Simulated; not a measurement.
## Zn (P6_3/mmc, 2 atoms in the cell): energy less the reference against strain, fitted and tested on a withheld row

The database entry behind the starting cell differs from later determinations by our own check (about 0.3 % long), so it need not match the best structure at ambient conditions.

System: Zn (P6_3/mmc, 2 atoms in the cell), 2 Zn in the cell. From the study “Zn (P6_3/mmc, 2 atoms in the cell) under uniaxial strain along c”.

Method: DFT LDA, scalar-relativistic, plane waves, PAW; PAW set soft_1. Settings shared by all rows: cutoff 420 eV. The PAW files were made for PBE; the program adapts parts of them to the functional of the run, but their partial waves stay those of PBE, an approximation that was not tested in this session. Only the zone centre was solved, so an instability at another wavevector cannot show here.

Stress is positive in compression; energies are extrapolated to zero smearing, and E0 is that at rest; the edges not held and the atoms are relaxed in each cell; all runs use 18×18×10 k points and Methfessel-Paxton smearing of 0.2 eV.

The table, with one value held back:

```
strain (%)  energy less the reference (meV/atom)
        -4                                 6.447
        -3                                     ?
        -2                                 1.703
        -1                                 0.350
         0                                 0.000
         1                                 0.488
         2                                 1.822
         3                                 4.074
         4                                 7.129
```

Q: Fit the rows given and predict the energy less the reference at strain = -3 %.

**Law.** Counted from rest, the energy starts with the square of the strain, and a cubic term holds the first anharmonic part. In symbols, E = c2 x² + c3 x³, x in %, with energy less the reference in meV/atom.

**Fit.** Least squares on 7 rows gives c2 = 0.42655 and c3 = 0.005644.

```
strain (%)  computed     fit  computed − fit
        -4     6.447  6.4636         -0.0166
        -2     1.703  1.6610          0.0420
        -1     0.350  0.4209         -0.0709
         1     0.488  0.4322          0.0558
         2     1.822  1.7514          0.0706
         3     4.074  3.9913          0.0827
         4     7.129  7.1860         -0.0570
```

The cubic term is positive, so stretching costs more than compression of the same size.

**Prediction.** At strain = -3 % the law predicts 3.6866 meV/atom. The computed value is 3.944 meV/atom, 0.2574 above the prediction. The row lies between fitted rows, so this is an interpolation. The miss is 4.3 times the rms residual of the fit, 0.0601.

So the prediction fails: the law follows the fitted rows but not this one.

Wall times in the study that this comes from, which may hold more runs than are used here (LDA, Zn, 2 atoms, cutoff 420 eV), all on 4 threads of Arm Neoverse V2, shared host:

| run | k-mesh | runs | wall time |
| --- | --- | --- | --- |
| cell relaxation | 9×9×4 | 1 | 1.7 s |
| cell relaxation | 18×18×10 | 10 | 4.7 to 14 s each |
| DFPT phonons | 18×18×10 | 9 | 15 to 17 s each |

[Logs are printed without paths, hosts, clocks, repeated set-up lines and the standing remarks that a program may print on its own settings, such as how far it seeks lower states.]

[Hosts, paths, dates, database ids (printed as entryN), source tags and the programs' standing remarks are cut or masked in the printed files.]
